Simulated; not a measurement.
**V_Si-N_C (−1) in a 54-atom cell of SiC (F-43m)**

Aim: the structure, spin and electronic states of V_Si-N_C in SiC (F-43m) with charge −1. The model is a cell of 54 host atoms with 1 site emptied and N put on another atom's site.

Main program and level: unnamed code; plane-wave PAW DFT, r2SCAN; relaxation and single points of a defect supercell at fixed charge in a uniform background.

### Step 1. The starting structure

The cell holds 53 atoms: 26 Si, 26 C and 1 N. Cell: a = 9.242 Å, b = 9.242 Å, c = 9.242 Å, α = 60.0°, β = 60.0°, γ = 60.0°. It derives from SiC (space group F-43m). Nearest the centre at fractional (0.375, 0.542, 0.708): N30 at 0.94 Å, Si29 at 2.37 Å, Si25 at 2.37 Å, Si46 at 2.37 Å, C34 at 2.37 Å, C18 at 2.37 Å, C35 at 2.37 Å, C28 at 3.22 Å. The cell carries charge −1.

Structure file:

```xyz
53
Lattice="0.0000 6.5349 6.5349 6.5349 0.0000 6.5349 6.5349 6.5349 0.0000" Properties=species:S:1:pos:R:3 pbc="T T T"
Si    0.0000    0.0000    0.0000
C     1.0891    1.0891    1.0891
Si    2.1783    2.1783    0.0000
C     3.2674    3.2674    1.0891
Si    4.3566    4.3566    0.0000
C     5.4457    5.4457    1.0891
Si    2.1783    0.0000    2.1783
C     3.2674    1.0891    3.2674
Si    4.3566    2.1783    2.1783
C     5.4457    3.2674    3.2674
Si    6.5349    4.3566    2.1783
C     7.6240    5.4457    3.2674
Si    4.3566    0.0000    4.3566
C     5.4457    1.0891    5.4457
Si    6.5349    2.1783    4.3566
C     7.6240    3.2674    5.4457
Si    8.7132    4.3566    4.3566
C     9.8023    5.4457    5.4457
Si    0.0000    2.1783    2.1783
C     1.0891    3.2674    3.2674
Si    2.1783    4.3566    2.1783
C     3.2674    5.4457    3.2674
Si    4.3566    6.5349    2.1783
C     5.4457    7.6240    3.2674
Si    2.1783    2.1783    4.3566
C     3.2674    3.2674    5.4457
Si    4.3566    4.3566    4.3566
C     5.4457    5.4457    5.4457
Si    6.5349    6.5349    4.3566
N     7.6240    7.6240    5.4457
Si    4.3566    2.1783    6.5349
C     5.4457    3.2674    7.6240
Si    6.5349    4.3566    6.5349
C     7.6240    5.4457    7.6240
C     9.8023    7.6240    7.6240
Si    0.0000    4.3566    4.3566
C     1.0891    5.4457    5.4457
Si    2.1783    6.5349    4.3566
C     3.2674    7.6240    5.4457
Si    4.3566    8.7132    4.3566
C     5.4457    9.8023    5.4457
Si    2.1783    4.3566    6.5349
C     3.2674    5.4457    7.6240
Si    4.3566    6.5349    6.5349
C     5.4457    7.6240    7.6240
Si    6.5349    8.7132    6.5349
C     7.6240    9.8023    7.6240
Si    4.3566    4.3566    8.7132
C     5.4457    5.4457    9.8023
Si    6.5349    6.5349    8.7132
C     7.6240    7.6240    9.8023
Si    8.7132    8.7132    8.7132
C     9.8023    9.8023    9.8023
```

Known beforehand: the electronic dielectric constant, 7.06, and the static one, 10.43, computed on the host (DFPT, PBEsol, on the r2SCAN cell), and a cell off the functional's own equilibrium shifts the ionic part.

The cell's shortest repeat is 9.2 Å.

### Step 2. Relaxing the atoms, r2SCAN

Each atom starts 0.05 Å or so off its site in a random direction: a symmetric start keeps its symmetry, and would miss off-centre moves and Jahn–Teller distortions. Forces are taken on a 2×2×2 shifted mesh. The cell holds 1 electron more than the neutral one, with a uniform background that keeps it neutral on the whole.

Input file qm1.relax/input.yaml:

```yaml
crystal:
  lattice:
    - [0.0, 2.17829624, 2.17829624]
    - [2.17829624, 0.0, 2.17829624]
    - [2.17829624, 2.17829624, 0.0]
  atoms:
    - { symbol: Si, position: [0.0, 0.0, 0.0] }
    - { symbol: C, position: [0.25, 0.25, 0.25] }
  supercell: [3, 3, 3]
  defects: [{ vacancy: 34 }, { substitution: { at: 29, symbol: "N" } }]
total_charge: -1
basis:
  ecutwfc: 500
  xc_grid: 2
hamiltonian:
  xc: r2scan
  pseudopotentials: { kind: paw, paw: { folder: soft_1 } }
kpoints:
  mp_grid: { grid: [2, 2, 2], shift: [0.5, 0.5, 0.5] }
scf:
  occupations: { method: fixed }
  max_iter: 60
output:
  forces: true
  charged_corrections:
    epsilon: 7.06
    static_epsilon: 10.43
    defect_position: [0.375, 0.541667, 0.708333]
relax:
  f_tol: 0.02
  max_steps: 80
  random_displacement: { amplitude: 0.05, seed: 2016 }
checkpoint:
  write: "../qm1.relax.run"
  compress: false
  write_wavefunctions: true
  write_every: 100000
```

Started as:

```sh
$ dft run input.yaml --threads 4 --pin off --max-ram 7536MiB --backend cpu --events-out ev --progress --plain --runs-dir out
```

Numbers of over 12 decimals in the logs are rounded to 6 here.

The log of the run:

```text
[... repeated set-up lines and file paths are left out, and long positions are rounded to six places ...]
Engine: dft, aarch64-unknown-linux-gnu
Pseudopotentials: kind: paw
Pseudopotential: Si, paw, valence charge 4, recommended cutoff 500 eV (meta_gga), soft_1/Si.paw
Pseudopotential: C, paw, valence charge 4, recommended cutoff 500 eV (meta_gga), soft_1/C.paw
Pseudopotential: N, paw, valence charge 5, recommended cutoff 500 eV (meta_gga), soft_1/N.paw
Functional definition: r2SCAN
  parameter k0 = 0.174
  parameter k1 = 0.065
  parameter a1 = 4.9479
  exchange = r2scan_x(k0 = k0, k1 = k1, a1 = a1)
  correlation = r2scan_c
Crystal: 53 atoms, lattice volume = 558.142 Å³
Basis set: ecut = 500 eV, 14163 PW (Γ), exchange–correlation on 144×144×144 points (8 copies of the dense FFT grid, shifted against one another)
Bands: 160, of which v1, the nominal top of the filled ones, is band 107 counted from 1 (106 counted from 0)
Symmetry: 1 space group operations
k-points: 4 of 8 (time reversal used)
Non-local potential: Si, projectors of the file, l = 0: 2, l = 1: 2, l = 2: 1
Non-local potential: C, projectors of the file, l = 0: 2, l = 1: 2, l = 2: 1
Non-local potential: N, projectors of the file, l = 0: 2, l = 1: 2, l = 2: 1
PAW form: soft (Blöchl's): semilocal exchange-correlation on the pseudo side does not see the compensation charge
PAW frozen core: Si, regenerated for the run's functional (the file was generated under x = pbe(κ = 0.804, μ = 0.219515), c = pbe(β = 0.066725))
PAW frozen core: C, regenerated for the run's functional (the file was generated under x = pbe(κ = 0.804, μ = 0.219515), c = pbe(β = 0.066725))
PAW frozen core: N, regenerated for the run's functional (the file was generated under x = pbe(κ = 0.804, μ = 0.219515), c = pbe(β = 0.066725))
PAW one-centre angular grid: Si, 302 points (default); XC on 160 Gauss nodes
PAW one-centre angular grid: C, 302 points (default); XC on 219 of its mesh's 2255 points in the sphere
PAW one-centre angular grid: N, 302 points (default); XC on 160 Gauss nodes
Initial density: superposition of atomic densities (chi_scale 0.1, normalization cell, long waves kept (reshape's long-wave potential 0.22 eV rms))
Initial wavefunctions: pseudopotential atomic-orbital guess
Functional: x = r2scan, c = r2scan; τ floored in thin density (d = 2e-4 eV/Å³)
SCF iter   1: F=—  HF=-23569.824886 eV  |F-HF|=—  |Δ(HF+E_count)|=         —  Δρ=1.29e-1  dr2=1.16e2  dr2_τ=1.31e1  ethr=3.10e-3  ⟨swp⟩=5.0  Hψ=2230  notcnv=0  defer=202
preconditioner: auto → Resta (q_TF=auto, 2.325 Å⁻¹)  ε∞=3.9  [insulator: Δε(μ)=0.094 eV  Ē_g=13.401 eV  n_scr=112 (ndim 8)  ℏωp=23.0 eV  f_vac=0.000  ε∞_Penn≈3.9]
SCF iter   2: F=—  HF=-23542.352488 eV  |F-HF|=—  |Δ(HF+E_count)|=    2.75e1  Δρ=5.24e-2  dr2=1.72e1  dr2_τ=1.50e0  ethr=3.10e-3  ⟨swp⟩=4.0  Hψ=1513  notcnv=0  defer=196
SCF iter   3: F=—  HF=-23544.343138 eV  |F-HF|=—  |Δ(HF+E_count)|=    1.99e0  Δρ=3.71e-2  dr2=1.31e1  dr2_τ=8.78e-1  ethr=3.10e-3  ⟨swp⟩=3.8  Hψ=1015  notcnv=0  defer=202
SCF iter   4: F=—  HF=-23542.645988 eV  |F-HF|=—  |Δ(HF+E_count)|=    1.70e0  Δρ=1.79e-2  dr2=2.16e0  dr2_τ=4.64e-2  ethr=3.10e-3  ⟨swp⟩=3.0  Hψ=784  notcnv=0  defer=203
SCF iter   5: F=—  HF=-23543.245893 eV  |F-HF|=—  |Δ(HF+E_count)|=   6.00e-1  Δρ=2.16e-2  dr2=5.66e0  dr2_τ=2.20e-1  ethr=1.01e-3  ⟨swp⟩=3.0  Hψ=964  notcnv=0  defer=204  recentre
SCF iter   6: F=—  HF=-23542.666955 eV  |F-HF|=—  |Δ(HF+E_count)|=   5.79e-1  Δρ=5.28e-3  dr2=1.48e-1  dr2_τ=8.74e-3  ethr=1.01e-3  ⟨swp⟩=3.0  Hψ=788  notcnv=0  defer=204
SCF iter   7: F=—  HF=-23542.680917 eV  |F-HF|=—  |Δ(HF+E_count)|=   1.40e-2  Δρ=2.86e-3  dr2=7.55e-2  dr2_τ=1.40e-3  ethr=6.90e-5  ⟨swp⟩=2.5  Hψ=796  notcnv=0  defer=204
SCF iter   8: F=—  HF=-23542.678138 eV  |F-HF|=—  |Δ(HF+E_count)|=   2.78e-3  Δρ=4.92e-4  dr2=1.89e-3  dr2_τ=6.58e-5  ethr=3.53e-5  ⟨swp⟩=2.0  Hψ=468  notcnv=0  defer=204
SCF iter   9: F=—  HF=-23542.678038 eV  |F-HF|=—  |Δ(HF+E_count)|=   1.00e-4  Δρ=1.21e-4  dr2=7.23e-5  dr2_τ=5.26e-6  ethr=8.84e-7  ⟨swp⟩=2.0  Hψ=973  notcnv=0  defer=204
SCF iter  10: F=—  HF=-23542.678064 eV  |F-HF|=—  |Δ(HF+E_count)|=   2.64e-5  Δρ=1.03e-4  dr2=1.20e-4  dr2_τ=3.25e-6  ethr=3.38e-8  ⟨swp⟩=2.0  Hψ=881  notcnv=0  defer=204
SCF iter  11: F=-23542.678057 eV  HF=-23542.678058 eV  |F-HF|=1.72e-6  |Δ(HF+E_count)|=   5.96e-6  Δρ=1.50e-5  dr2=2.42e-6  dr2_τ=1.17e-7  ethr=4.67e-9  ⟨swp⟩=3.0  Hψ=2187  notcnv=0
SCF 1 converged in 11 iterations: F = -23542.678057 eV  dr2 = 2.42e-6
  greatest PAW one-centre occupation: 0.800 electrons in one spin orbital (limit 2), on the N atom at site 29 (counted from 0), in its partial waves of l = 0
relax step   1: F+E_penalty+E_count = -23542.67805660 eV  Δ(F+E_penalty+E_count) = +0.000e0 eV  max|allowed force component| = 2.579e0 eV/Å  Δτ_max = 0.0000 Å  (11 SCF iters, dr2 threshold 1.00e-5 eV, accepted)
[... the SCF cycles and remarks between the steps are left out from here to the last step ...]
relax step   2: F+E_penalty+E_count = -23544.58952123 eV  Δ(F+E_penalty+E_count) = -1.911e0 eV  max|allowed force component| = 1.254e0 eV/Å  Δτ_max = 0.1563 Å  (8 SCF iters, dr2 threshold 1.00e-4 eV, accepted)
relax step   3: F+E_penalty+E_count = -23545.17509622 eV  Δ(F+E_penalty+E_count) = -5.856e-1 eV  max|allowed force component| = 2.357e-1 eV/Å  Δτ_max = 0.0883 Å  (7 SCF iters, dr2 threshold 9.83e-5 eV, accepted)
relax step   4: F+E_penalty+E_count = -23545.18436496 eV  Δ(F+E_penalty+E_count) = -9.269e-3 eV  max|allowed force component| = 5.803e-2 eV/Å  Δτ_max = 0.0123 Å  (6 SCF iters, dr2 threshold 3.47e-6 eV, accepted)
relax step   5: F+E_penalty+E_count = -23545.18437115 eV  Δ(F+E_penalty+E_count) = -6.194e-6 eV  max|allowed force component| = 6.733e-2 eV/Å  Δτ_max = 0.0054 Å  (7 SCF iters, accepted)
SCF iter   1: F=—  HF=-23545.185486 eV  |F-HF|=—  |Δ(HF+E_count)|=         —  Δρ=2.73e-4  dr2=3.94e-4  dr2_τ=1.77e-4  ethr=2.58e-6  ⟨swp⟩=5.0  Hψ=1284  notcnv=0  defer=204
SCF iter   2: F=—  HF=-23545.185526 eV  |F-HF|=—  |Δ(HF+E_count)|=   4.04e-5  Δρ=1.60e-4  dr2=2.00e-4  dr2_τ=7.66e-6  ethr=1.84e-7  ⟨swp⟩=2.2  Hψ=989  notcnv=0  defer=204
SCF iter   3: F=—  HF=-23545.185548 eV  |F-HF|=—  |Δ(HF+E_count)|=   2.12e-5  Δρ=2.37e-4  dr2=7.09e-4  dr2_τ=2.81e-5  ethr=9.36e-8  ⟨swp⟩=2.0  Hψ=783  notcnv=0  defer=188  recentre
SCF iter   4: F=—  HF=-23545.185500 eV  |F-HF|=—  |Δ(HF+E_count)|=   4.80e-5  Δρ=3.64e-5  dr2=1.16e-5  dr2_τ=5.16e-7  ethr=9.36e-8  ⟨swp⟩=2.0  Hψ=739  notcnv=0  defer=187
SCF iter   5: F=—  HF=-23545.185287 eV  |F-HF|=—  |Δ(HF+E_count)|=   2.12e-4  Δρ=1.23e-5  dr2=1.24e-6  dr2_τ=1.52e-7  ethr=5.44e-9  ⟨swp⟩=2.0  Hψ=785  notcnv=0  defer=187
SCF iter   6: F=—  HF=-23545.185288 eV  |F-HF|=—  |Δ(HF+E_count)|=   3.05e-8  Δρ=5.10e-6  dr2=1.46e-7  dr2_τ=4.98e-9  ethr=5.82e-10  ⟨swp⟩=2.0  Hψ=806  notcnv=0  defer=187
SCF iter   7: F=-23545.185288 eV  HF=-23545.185288 eV  |F-HF|=9.51e-9  |Δ(HF+E_count)|=   4.47e-8  Δρ=1.72e-6  dr2=1.93e-8  dr2_τ=2.08e-9  ethr=4.67e-11  ⟨swp⟩=4.2  Hψ=1941  notcnv=0
SCF 6 converged in 7 iterations: F = -23545.185288 eV  dr2 = 1.93e-8
relax step   6: F+E_penalty+E_count = -23545.18528754 eV  Δ(F+E_penalty+E_count) = -9.164e-4 eV  max|allowed force component| = 5.160e-3 eV/Å  Δτ_max = 0.0032 Å  (7 SCF iters, accepted)
NSCF: frozen V_eff on 4 k-points
the band table was solved once a step of the walk had ended and its energy, with any forces and stress, was formed, with the checks that follow a solve (3827 applications of the Hamiltonian). They found nothing against the state; [...]
iter 1 solved again at ethr=8.97e-12 eV; its pass at ethr=3.10e-3 eV (dr2=1.92e-8 eV) is discarded
SCF iter   1: F=—  HF=-23545.185288 eV  |F-HF|=—  |Δ(HF+E_count)|=         —  Δρ=1.72e-6  dr2=1.93e-8  dr2_τ=2.08e-9  ethr=8.97e-12  ⟨swp⟩=1.0  Hψ=1776  notcnv=0
SCF iter   2: F=-23545.185288 eV  HF=-23545.185288 eV  |F-HF|=1.86e-9  |Δ(HF+E_count)|=   1.21e-9  Δρ=8.71e-7  dr2=5.53e-9  dr2_τ=3.79e-10  ethr=8.97e-12  ⟨swp⟩=4.0  Hψ=1540  notcnv=0
SCF 7 converged in 2 iterations: F = -23545.185288 eV  dr2 = 5.53e-9
NSCF: frozen V_eff on 4 k-points
the band table was solved once a step of the walk had ended and its energy, with any forces and stress, was formed, with the checks that follow a solve (2427 applications of the Hamiltonian). They found nothing against the state; [...]
SCF converged after 2 iterations
Free energy (F): -23545.185288 eV
Harris-Foulkes:  -23545.185288 eV  (|F-HF|=1.86e-9)
Internal energy: -23545.185288 eV  (E = F + TS)
E sigma→0 (E₀):  -23545.185288 eV
Fermi energy:    10.037534 eV
--- Per-component energies (eV) ---
  E_band       = 595.885762
  E_kinetic    = 3615.125606
  E_local      = -2873.192278  (includes V_loc(G=0)·N_el)
  E_nonlocal   = 1182.518768
  E_hartree    = 971.701916
  E_xc         = -2702.123453
  E_vxc        = -3155.141332  (∫ρ·V_xc dr)
  E_paw        = -16248.217522  (= ΣΔE_a)
  E_vpaw       = -265.242238  (= ΣTr[D̂ρ^β])
  E_aug_tail   = 0.000364  (compensation charges beyond the density's cutoff)
  E_vtau       = 148.412591  (kinetic-family band-sum trace: ∫τ·v_τ [+ j·A + Jᵃ·Aᵃ] dr)
  E_ewald      = -7488.337743
  E_core_change = -2.660946  (= ΣΔE_core)
  E_smearing   = -0.000000  (= −TS)
  E_closure    = -0.000000  (closes the sum)
  E_deformation_potential = -17.605058  (in the stress; not in F)
  Σ components = -23545.185288   (vs F -23545.185288, Δ=0.00e0)
--- Forces (eV/Å), atoms counted from 1 ---
  atom   1  Si     0.00173234     0.00052719     0.00068490
  atom   2  C     -0.00037559    -0.00049058    -0.00049648
  [... 10 atoms left out ...]
  atom  13  Si    -0.00134491    -0.00176099     0.00035756
  [... 4 atoms left out ...]
  atom  18  C     -0.00361945     0.00284179    -0.00236459
  [... 6 atoms left out ...]
  atom  25  Si    -0.00078510     0.00126023     0.00091975
  [... 3 atoms left out ...]
  atom  29  Si    -0.00005586     0.00171341    -0.00184061
  atom  30  N      0.00251961    -0.00294251    -0.00087901
  atom  31  Si     0.00042947     0.00052096     0.00045866
  [... 2 atoms left out ...]
  atom  34  C      0.00124331     0.00523894    -0.00024850
  atom  35  C     -0.00509688    -0.00285708    -0.00046671
  [... 10 atoms left out ...]
  atom  46  Si     0.00046529     0.00216368    -0.00110409
  [... 5 atoms left out ...]
  atom  52  Si     0.00153255     0.00027958    -0.00254351
  [... 1 atom left out ...]
  max |Σ_I F_I| component: 3.57e-3 eV/Å
--- Charged-cell corrections in eV (Makov–Payne, q = -1.000 e, ε = 10.430) ---
  F (periodic)     = -23545.185288  (uncorrected; the corrections below are reported, never added to it)
  E_corr1          = +0.242156  (monopole, q²α_M/2εL)
  F Makov-Payne    = -23544.943131  (F + E_corr1; no measured alignment; for a localised charge, not one spread in a band: unchecked)
  no potential alignment in this run, which stands beside a crystal: run the host's input off dft write-host-input, and read the two finished runs by dft place-levels (neither reads a slab, a wire or a sheet, whose cell leaves a vacuum)
--- Band table (eV) ---
  k-point 0: bands = ["-7.7889", "-6.7977", "-5.8720", "-5.3090", [... 152 left out ...] "17.8739", "17.8797", "17.9612", "17.9675"]
  k-point 1: bands = ["-7.7432", "-6.6048", "-6.2084", "-5.8659", [... 152 left out ...] "17.5933", "17.6230", "17.6621", "17.8326"]
  [... further k-points left out ...]
--- Relaxed structure (6 steps of the walk, 6 accepted, 0 SCFs on fresh bases) ---
  F+E_penalty+E_count = -23545.18528754 eV   max|allowed force component| = 5.160e-3 eV/Å
  atoms:
    - { symbol: Si, position: [0.000891, -0.000640, -0.001507] }
    - { symbol: C, position: [0.083932, 0.082876, 0.082452] }
    [... 10 atoms left out ...]
    - { symbol: Si, position: [0.004643, 0.666739, -0.004814] }
    [... 4 atoms left out ...]
    - { symbol: C, position: [0.063726, 0.757978, 0.754553] }
    [... 6 atoms left out ...]
    - { symbol: Si, position: [0.337267, 0.332987, -0.007452] }
    [... 3 atoms left out ...]
    - { symbol: Si, position: [0.337121, 0.332906, 0.669192] }
    - { symbol: N, position: [0.426631, 0.387822, 0.758691] }
    - { symbol: Si, position: [0.334193, 0.667322, -0.005391] }
    [... 2 atoms left out ...]
    - { symbol: C, position: [0.422459, 0.757952, 0.395776] }
    - { symbol: C, position: [0.423190, 0.757644, 0.755349] }
    [... 10 atoms left out ...]
    - { symbol: Si, position: [0.660464, 0.333001, 0.669337] }
    [... 5 atoms left out ...]
    - { symbol: Si, position: [0.662483, 0.667339, 0.666302] }
    [... 1 atom left out ...]
```

Elapsed: 2.1 min, on 4 threads of Arm Neoverse V2, shared host; peak memory 2.7 GiB; 8.3 min of CPU time.

Step by step:

| step | energy less that of the first step (eV) | largest force component (eV/Å) |
| --- | --- | --- |
| 1 | 0.0000 | 2.5787 |
| 2 | -1.9115 | 1.2542 |
| 3 | -2.4970 | 0.2357 |
| 4 | -2.5063 | 0.0580 |
| 5 | -2.5063 | 0.0673 |
| 6 | -2.5072 | 0.0052 |

The atoms that moved most (Å, from the sites as typed, ahead of the random displacement, the mean shift of all atoms taken out):

| atom | dx | dy | dz | length |
| --- | --- | --- | --- | --- |
| N30 | -0.124 | 0.125 | -0.124 | 0.215 |
| C35 | 0.092 | 0.080 | 0.092 | 0.153 |
| C34 | -0.077 | -0.096 | 0.089 | 0.152 |
| C18 | 0.089 | -0.096 | -0.077 | 0.152 |
| Si29 | 0.021 | 0.044 | 0.021 | 0.053 |
| Si25 | -0.043 | -0.020 | 0.023 | 0.053 |
| Si46 | 0.023 | -0.020 | -0.043 | 0.053 |
| Si13 | -0.023 | 0.002 | 0.030 | 0.038 |

The largest force component ends at 0.0052 eV/Å, within the tolerance of 0.02 eV/Å. The energy fell by 2.51 eV, counted from the randomly displaced start.

The atoms nearest to the centre after the run:

| atom | distance (Å) |
| --- | --- |
| N30 | 1.161 |
| Si25 | 2.330 |
| Si46 | 2.338 |
| Si29 | 2.340 |
| C35 | 2.514 |
| C18 | 2.516 |
| C34 | 2.523 |
| Si13 | 3.180 |
| Si31 | 3.182 |
| Si52 | 3.188 |
| Si50 | 3.191 |
| C8 | 3.193 |
| C26 | 3.194 |
| Si17 | 3.198 |
| C47 | 3.200 |
| C12 | 3.201 |

(Part 1 of 2 ends here.)

[Logs are printed without paths, hosts, clocks, repeated set-up lines and the standing remarks that a program may print on its own settings, such as how far it seeks lower states.]

[Hosts, paths, dates, database ids (printed as entryN), source tags and the programs' standing remarks are cut or masked in the printed files.]

[A defect's name tells the site on which it was built; relaxed atoms can leave that site.]

[For some hosts the program warned that the k-mesh of the response run may be too coarse for force constants and the static dielectric constant; such warnings are not shown here.]
